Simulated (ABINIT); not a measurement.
# Calculated records

```xyz
1
Lattice="0.000 2.075 2.075 2.075 0.000 2.075 2.075 2.075 0.000" Properties=species:S:1:pos:R:3 pbc="T T T" subject="Ag (Silver): phonons and their coupling to the electrons" method="DFT PBE, scalar-relativistic, plane waves, PseudoDojo norm-conserving pseudopotentials" program="ABINIT 10.8.3" settings_of_one_run="cutoff 37 Ha, 12×12×12 k-mesh, nonlocal form Legendre, Gaussian occupations, smearing width 0.01 Ha, tolvrs 1.00e-10, 4×4×4 q-mesh" notes="The program’s warnings: ASR/=0 not allowed with q/=0 => ASR reset to 0 locally 
. The base run prints -1.8 GPa, mostly the error of a finite basis; the relaxation, with a smoothed and higher cutoff, had brought the cell to rest. An error of this size shows a cutoff that is short for these files. These are harmonic frequencies at zero temperature: anharmonic shifts and linewidths and thermal expansion are left out. In a metal the frequencies hang on the k mesh and the smearing, most of all near Kohn anomalies." space_group_after_relaxation="Fm-3m" volume_per_atom="17.9 Å³" q_mesh="4×4×4" lowest_mode_on_the_q_mesh_acoustic_ones_at_the_zone_centre_apart="48.1 cm⁻¹" zero_point_energy_per_atom="18.8 meV" heat_capacity_at_300_k="24.4 J/(mol atoms K)" vibrational_entropy_at_300_k="44.6 J/(mol atoms K)" electron_phonon_coupling_constant="0.133" logarithmic_mean_frequency_weighted_by_the_coupling="145 K" density_of_states_at_the_fermi_level="0.277 states/eV/cell" imaginary_modes_on_the_q_mesh="none"
Ag    0.000    0.000    0.000
```

Wall times in the study that this comes from, which may hold more runs than are used here (ABINIT, PBE, Ag, 1 atom), on shared hosts:

| run | k-mesh | cutoff | q-mesh | hardware | runs | wall time |
| --- | --- | --- | --- | --- | --- | --- |
| single point | 8×8×8 | 37 Ha | – | 16 MPI ranks of Arm Neoverse V2 | 1 | 2.3 s |
| relax cell and atoms | 12×12×12 | 46 Ha | – | 16 MPI ranks of Arm Neoverse V2 | 1 | 27 s |
| single point | 12×12×12 | 37 Ha | – | 16 MPI ranks of Arm Neoverse V2 | 1 | 3.8 s |
| zone-centre linear response | 12×12×12 | 37 Ha | – | 16 MPI ranks of Arm Neoverse V2 | 1 | 8.1 s |
| phonons by linear response | 12×12×12 | 37 Ha | 4×4×4 | 16 MPI ranks of Arm Neoverse V2 | 1 | 8.1 min |
| phonon dispersion | 12×12×12 | 37 Ha | 4×4×4 | 1 thread of Arm Neoverse V2 | 1 | 0.58 s |
| phonon density of states | 12×12×12 | 37 Ha | 4×4×4 | 1 thread of Arm Neoverse V2 | 1 | 0.63 s |
| non-self-consistent bands | 36×36×36 | 37 Ha | – | 16 MPI ranks of Arm Neoverse V2 | 1 | 20 s |
| electron-phonon coupling | 36×36×36 | 37 Ha | 4×4×4 | 16 MPI ranks of Arm Neoverse V2 | 3 | 44 s to 2.8 min each |

Each time is that of one step. Some steps read the files of earlier runs, which need not all be listed here.

[Host names and launcher messages were left out of these logs when they were recorded.]

[Logs are printed without paths, hosts, clocks, repeated set-up lines and the standing remarks that a program may print on its own settings, such as how far it seeks lower states.]

[Hosts, paths, dates, database ids (printed as entryN), source tags and the programs' standing remarks are cut or masked in the printed files.]
